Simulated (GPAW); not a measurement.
# Collinear magnetic orders of BaCo2As2 with GPAW

Does BaCo2As2 prefer parallel or opposed moments, or none?

Method: PBE; plane waves with GPAW's PAW setups, scalar-relativistic, in GPAW 26.7.0.

**1. Starting point**

The structure is tetragonal, space group I4/mmm (No. 139). The conventional cell has a = 4.002 Å, b = 4.002 Å, c = 12.391 Å, α = 90.00°, β = 90.00°, γ = 90.00°. Ba has 8 As at 3.43 Å and 8 Co at 3.69 Å nearest. Nearest to Co lie 4 As at 2.31 Å and 4 Co at 2.83 Å and 4 Ba at 3.69 Å. Nearest to As lie 4 Co at 2.31 Å and 4 Ba at 3.43 Å. Farther neighbours are not listed.

Structure file:

```cif
data_structure
_symmetry_space_group_name_H-M 'P 1'
_symmetry_Int_Tables_number 1
_cell_length_a 6.8113
_cell_length_b 6.8113
_cell_length_c 6.8113
_cell_angle_alpha 145.832
_cell_angle_beta 145.832
_cell_angle_gamma 49.096
_cell_volume 99.23
loop_
_atom_site_label
_atom_site_type_symbol
_atom_site_fract_x
_atom_site_fract_y
_atom_site_fract_z
_atom_site_occupancy
Ba1 Ba 0.00000 0.00000 0.00000 1
Co2 Co 0.75000 0.25000 0.50000 1
Co3 Co 0.25000 0.75000 0.50000 1
As4 As 0.65708 0.65708 0.00000 1
As5 As 0.34292 0.34292 0.00000 1
```

The cell comes from a database of computed structures and need not be the stable phase.

**2. Start 1: ferro ++**

Parallel moments need no larger cell; this start tests for a ferromagnetic state only.

order1.py reads:

```python
import json
import numpy as np
from ase import Atoms
from ase.parallel import paropen, parprint
from gpaw import GPAW

atoms = Atoms(['Ba', 'Co', 'Co', 'As', 'As'],
    cell=[[-2.00096784, 2.00096784, 6.19560563],
         [2.00096784, -2.00096784, 6.19560563],
         [2.00096784, 2.00096784, -6.19560563]],
    scaled_positions=[[0.0, 0.0, 0.0],
         [0.75, 0.25, 0.5],
         [0.25, 0.75, 0.5],
         [0.65708188, 0.65708188, 0.0],
         [0.34291812, 0.34291812, 0.0]],
    pbc=True,
    magmoms=[0.0, 2.0, 2.0, 0.0, 0.0])
atoms.calc = GPAW(mode={'name': 'pw', 'ecut': 550},
    xc='PBE',
    kpts={'size': (16, 16, 16), 'gamma': True},
    occupations={'name': 'fermi-dirac', 'width': 0.05},
    convergence={'density': 1e-05, 'energy': 1e-05},
    maxiter=200,
    symmetry={'tolerance': 1e-4},
    txt='order1.txt')
e = atoms.get_potential_energy(force_consistent=True)
res = {'free_energy': e, 'energy_sigma0': atoms.get_potential_energy(), 'fermi_energy': atoms.calc.get_fermi_level()}
res['moments'] = atoms.get_magnetic_moments().tolist()
res['total'] = atoms.get_magnetic_moment()
parprint('site moments (muB):', np.round(res['moments'], 3))
parprint(f"total moment: {res['total']:.3f} muB")
parprint(f'free energy: {e:.6f} eV')
atoms.calc.write('order1.gpw')
with paropen('results.json', 'w') as f:
    json.dump(res, f)
```

Launch:

```sh
$ OMP_NUM_THREADS=1 mpirun -n 4 gpaw python order1.py > order1.log
```

The log of the run:

```text
UserWarning: The angles between your unit-cell vectors are 145.8, 145.8 and 49.1 degrees.  Results may be wrong!  Please Niggli-reduce your unit-cell so that the angles are closer to 90 degrees:

  from ase.build import niggli_reduce
  niggli_reduce(atoms)

UserWarning: The angles between your unit-cell vectors are 145.8, 145.8 and 49.1 degrees.  Results may be wrong!  Please Niggli-reduce your unit-cell so that the angles are closer to 90 degrees:

  from ase.build import niggli_reduce
  niggli_reduce(atoms)

UserWarning: The angles between your unit-cell vectors are 145.8, 145.8 and 49.1 degrees.  Results may be wrong!  Please Niggli-reduce your unit-cell so that the angles are closer to 90 degrees:

  from ase.build import niggli_reduce
  niggli_reduce(atoms)

UserWarning: The angles between your unit-cell vectors are 145.8, 145.8 and 49.1 degrees.  Results may be wrong!  Please Niggli-reduce your unit-cell so that the angles are closer to 90 degrees:

  from ase.build import niggli_reduce
  niggli_reduce(atoms)

site moments (muB): [ 0.005  0.537  0.537 -0.    -0.   ]
total moment: 1.110 muB
free energy: -30.690051 eV

--- order1.txt ---
Input parameters:
  mode=PW(ecut=550),
  convergence={'density': 1e-05, 'energy': 1e-05},
  kpts=MonkhorstPack(size=(16, 16, 16), gamma=True),
  maxiter=200,
  occupations=Occupations(name='fermi-dirac', width=0.05),
  symmetry=Symmetry(tolerance=0.0001),
  xc=XC(name='PBE')

Diagonalizing LCAO Hamiltonian
Converting LCAO to pw mode

       As

       AsCo
            Co

       Ba

Atoms  # Å, Bohr magnetons
|   | symbol |         x |        y |        z |    initial magnetic moments |
|---|--------|-----------|----------|----------|-----------------------------|
| 0 |     Ba |  0.000000 | 0.000000 | 0.000000 | ( 0.0000,  0.0000,  0.0000) |
| 1 |     Co | -0.000000 | 2.000968 | 3.097803 | ( 0.0000,  0.0000,  2.0000) |
| 2 |     Co |  2.000968 | 0.000000 | 3.097803 | ( 0.0000,  0.0000,  2.0000) |
| 3 |     As | -0.000000 | 0.000000 | 8.142040 | ( 0.0000,  0.0000,  0.0000) |
| 4 |     As | -0.000000 | 0.000000 | 4.249171 | ( 0.0000,  0.0000,  0.0000) |

Unit cell  # Å
| periodic |         x |         y |         z |  lengths |     angles |
|----------|-----------|-----------|-----------|----------|------------|
|      yes | -2.000968 |  2.000968 |  6.195606 | 6.811261 | 145.831990 |
|      yes |  2.000968 | -2.000968 |  6.195606 | 6.811261 | 145.831990 |
|      yes |  2.000968 |  2.000968 | -6.195606 | 6.811261 |  49.096381 |

Number of symmetries: 16

BZ-sampling:
  Number of BZ points: 4096
  Number of IBZ points: 349

  Monkhorst-Pack size: [16, 16, 16]
  Monkhorst-Pack shift: [0.03125, 0.03125, 0.03125]

K-points  # in reciprocal-cell coordinates
|     |                                coordinates |     weight |
|-----|--------------------------------------------|------------|
|   0 | (  0.00000000,   0.00000000,   0.00000000) | 0.00024414 |
|   1 | (  0.06250000,  -0.06250000,   0.00000000) | 0.00097656 |
|   2 | (  0.06250000,  -0.06250000,   0.06250000) | 0.00097656 |
|   3 | (  0.06250000,   0.00000000,   0.00000000) | 0.00195312 |
|   4 | (  0.06250000,   0.06250000,  -0.06250000) | 0.00048828 |
|   5 | (  0.12500000,  -0.12500000,   0.00000000) | 0.00097656 |
|   6 | (  0.12500000,  -0.12500000,   0.06250000) | 0.00195312 |
|   7 | (  0.12500000,  -0.12500000,   0.12500000) | 0.00097656 |
|   8 | (  0.12500000,  -0.06250000,   0.00000000) | 0.00390625 |
|   9 | (  0.12500000,  -0.06250000,   0.06250000) | 0.00195312 |
| ... |                                            |            |
| 348 | (  0.50000000,   0.50000000,   0.50000000) | 0.00024414 |

Plane wave coefficients: 2930
Cutoff: 550.0 eV

Spin-components: 2 (collinear spins)
Bands:           30
Projectors:      28
Spin-degeneracy: 1
Datatype:        complex128

Parallelization:
  kpt:    4
  domain: 1
  band:   1

Density:
  Valence electrons: 38.0
  Components: 2
  Grid points: [40 40 40]
  Charge: 0.0  # |e|

Potential:
  Grid points: [40 40 40]

species:
  Ba:
    name:    Barium
    Z:       56.0
    valence: 10
    core:    46
    charge:  0.0  # [|e|]
    compensation charges:
      type: gauss
      rc: 0.37  # [Å]
      lmax: 2
    cutoffs:
      filter: 2.06  # [Å]
      core: 2.33  # [Å]
    projectors
    | kind |    occ | energy [eV] | rcut [Å] |
    |------|--------|-------------|----------|
    |   5s |  2.000 |     -33.644 |    1.164 |
    |   6s |  2.000 |      -3.229 |    1.164 |
    |   5p |  6.000 |     -18.744 |    1.164 |
    |    p |        |       0.000 |    1.164 |
    |    d |        |       0.000 |    1.164 |
    |    d |        |      27.211 |    1.164 |

    Using partial waves for Ba as LCAO basis

  Co:
    name:    Cobalt
    Z:       27.0
    valence: 9
    core:    18
    charge:  0.0  # [|e|]
    compensation charges:
      type: gauss
      rc: 0.32  # [Å]
      lmax: 2
    cutoffs:
      filter: 1.87  # [Å]
      core: 2.55  # [Å]
    projectors
    | kind |    occ | energy [eV] | rcut [Å] |
    |------|--------|-------------|----------|
    |   4s |  2.000 |      -5.469 |    1.005 |
    |   4p |  0.000 |      -1.277 |    1.058 |
    |   3d |  7.000 |      -8.205 |    1.005 |
    |    s |        |      21.742 |    1.005 |
    |    p |        |      25.934 |    1.058 |
    |    d |        |      19.007 |    1.005 |

    Using partial waves for Co as LCAO basis

  As:
    name:    Arsenic
    Z:       33.0
    valence: 5
    core:    28
    charge:  0.0  # [|e|]
    compensation charges:
      type: gauss
      rc: 0.33  # [Å]
      lmax: 2
    cutoffs:
      filter: 1.87  # [Å]
      core: 2.96  # [Å]
    projectors
    | kind |    occ | energy [eV] | rcut [Å] |
    |------|--------|-------------|----------|
    |   4s |  2.000 |     -14.487 |    1.058 |
    |   4p |  3.000 |      -5.196 |    1.058 |
    |    s |        |      12.725 |    1.058 |
    |    p |        |      22.016 |    1.058 |
    |    d |        |       0.000 |    1.058 |

    Using partial waves for As as LCAO basis

Reference energy: -420089.209523  # eV

eigensolver:
  PPCG
  Converge bands: occupied
  niter=2

density mixing:
  MSR1-Mixer
  Pratt-step length: 0.05
  Maximum mixing coefficient: 0.75
  Old densities: 10
  SVD Regularization: 0.005
  Good broyden scale: 1.0
  Trust region scale: 1.0
  Backstep threshold: 4.0
  History deletion threshold: 6.0
  Fourier metric: weight=20.0, sigma=0.015

occupation numbers:
  Fermi-Dirac:
    width: 0.0500  # eV

poisson solver:
  ecut: 4400.0  # eV

xc functional:
  name: PBE with 2 nearest neighbor stencil

convergence criteria:
- Maximum integral of absolute [dens]ity change: 1e-05 electrons / valence electron
- Maximum [total energy] change in last 3 cyles: 1e-05 eV / valence electron
- Maximum integral of absolute [eigenst]ate change: 4e-08 eV^2 / valence electron
maximum number of iterations: 200

SCF iterations
|iter     |      energy | eigst |  dens |  magmom |
|---------|-------------|-------|-------|---------|
|iter:   1|       0s |  -31.666427 | +0.37 |       |  +4.0152|
|iter:   2|      26s |  -30.708940 | -1.34 | -0.80 |  +3.8943|
|iter:   3|      52s |  -30.335057 | -1.69 | -0.94 |  +3.4701|
|iter:   4|      78s |  -30.517417 | -2.20 | -1.15 |  +2.6697|
|iter:   5|     103s |  -30.634371 | -2.12 | -1.34 |  +1.8296|
|iter:   6|     129s |  -30.674336 | -2.51 | -1.72 |  +1.1111|
|iter:   7|     154s |  -30.676147 | -3.57 | -1.94 |  +1.1711|
|iter:   8|     180s |  -30.676566 | -3.56 | -2.17 |  +1.0749|
|iter:   9|     205s |  -30.676719 | -4.70 | -2.67 |  +1.0979|
|iter:  10|     231s |  -30.676746c| -6.01 | -3.25 |  +1.1101|
|iter:  11|     256s |  -30.676741c| -6.63 | -3.80 |  +1.1100|
|iter:  12|     282s |  -30.676737c| -7.29 | -4.22 |  +1.1102|
|iter:  13|     294s |  -30.676736c| -7.77c| -4.76 |  +1.1101|
|iter:  14|     306s |  -30.676736c| -8.34c| -5.37c|  +1.1101|

Converged in 14 steps
Energy contributions relative to reference atoms: (reference = -420089.209523)

Energy contributions:
  Kinetic:          56.441653
  Coulomb:         -46.771553
  Zero:             -0.089629
  External:          0.000000
  Xc:              -40.243892
  Entropy:          -0.026629
  Spinorbit:         0.000000
  ----------------------------
  Free energy:     -30.690051
  Extrapolated:    -30.676736

dipole moment: (-25.320244, -25.320244, 3.467772)  # |e|*Ang

Total magnetic moment: (0.000000, 0.000000, 1.110067)

Local magnetic moments
|        x |        y |         z |
|----------|----------|-----------|
| 0.000000 | 0.000000 |  0.005431 |  # Ba   0
| 0.000000 | 0.000000 |  0.536579 |  # Co   1
| 0.000000 | 0.000000 |  0.536579 |  # Co   2
| 0.000000 | 0.000000 | -0.000141 |  # As   3
| 0.000000 | 0.000000 | -0.000141 |  # As   4

Fermi level: 8.914
Eigenvalues  # (at kpt = [0.000, 0.000, 0.000])
| band index |      eig [eV] | occ [0-1] |      eig [eV] | occ [0-1] |
|------------|---------------|-----------|---------------|-----------|
|          0 |       -19.241 |     1.000 |       -19.234 |     1.000 |
|        ... |               |           |               |           |
|         11 |         5.645 |     1.000 |         5.714 |     1.000 |
|         12 |         5.728 |     1.000 |         6.539 |     1.000 |
|         13 |         7.424 |     1.000 |         7.912 |     1.000 |
|         14 |         7.564 |     1.000 |         7.964 |     1.000 |
|         15 |         7.761 |     1.000 |         8.087 |     1.000 |
|         16 |         8.036 |     1.000 |         8.394 |     1.000 |
|         17 |         8.054 |     1.000 |         8.394 |     1.000 |
|         18 |         8.054 |     1.000 |         9.093 |     0.027 |
|         19 |         9.146 |     0.009 |         9.205 |     0.003 |
|         20 |        11.109 |     0.000 |        11.318 |     0.000 |
|         21 |        11.109 |     0.000 |        11.318 |     0.000 |
|         22 |        11.744 |     0.000 |        11.866 |     0.000 |
|         23 |        11.841 |     0.000 |        11.873 |     0.000 |
|         24 |        12.574 |     0.000 |        12.756 |     0.000 |
|         25 |        12.680 |     0.000 |        12.770 |     0.000 |
|        ... |               |           |               |           |
|         29 |        16.600 |     0.000 |        16.648 |     0.000 |

No gap
No difference between direct/indirect transitions
```

Elapsed: 5.8 min, on 4 MPI ranks of Intel Xeon 6975P-C (Granite Rapids), shared host; peak memory 2.5 GiB; 23 min of CPU time.

The program warns that the cell vectors are strongly skewed. A reduced cell would be the safer input.

Spin moment in the augmentation sphere by atom:

```
atom  spin moment in the augmentation sphere (μB)
 Ba1                                        0.005
 Co2                                        0.537
 Co3                                        0.537
 As4                                        0.000
 As5                                        0.000
```

Read from the output:

```yaml
magnetization: 1.110 μB
final_state: ferromagnetic
```

After 14 cycles the largest moment stands at 0.537 μB.

(Part 1 of 2 ends here.)

[Logs and program files are shortened in this print: banners, set-up blocks, solver, clock and traceback lines can be left out without a mark of their own.]

[Logs are printed without paths, hosts, clocks, repeated set-up lines and the standing remarks that a program may print on its own settings, such as how far it seeks lower states.]

[Hosts, paths, dates, database ids (printed as entryN), source tags and the programs' standing remarks are cut or masked in the printed files.]

[Where a cell is said to come from a database of computed structures, the database is the Materials Project.]
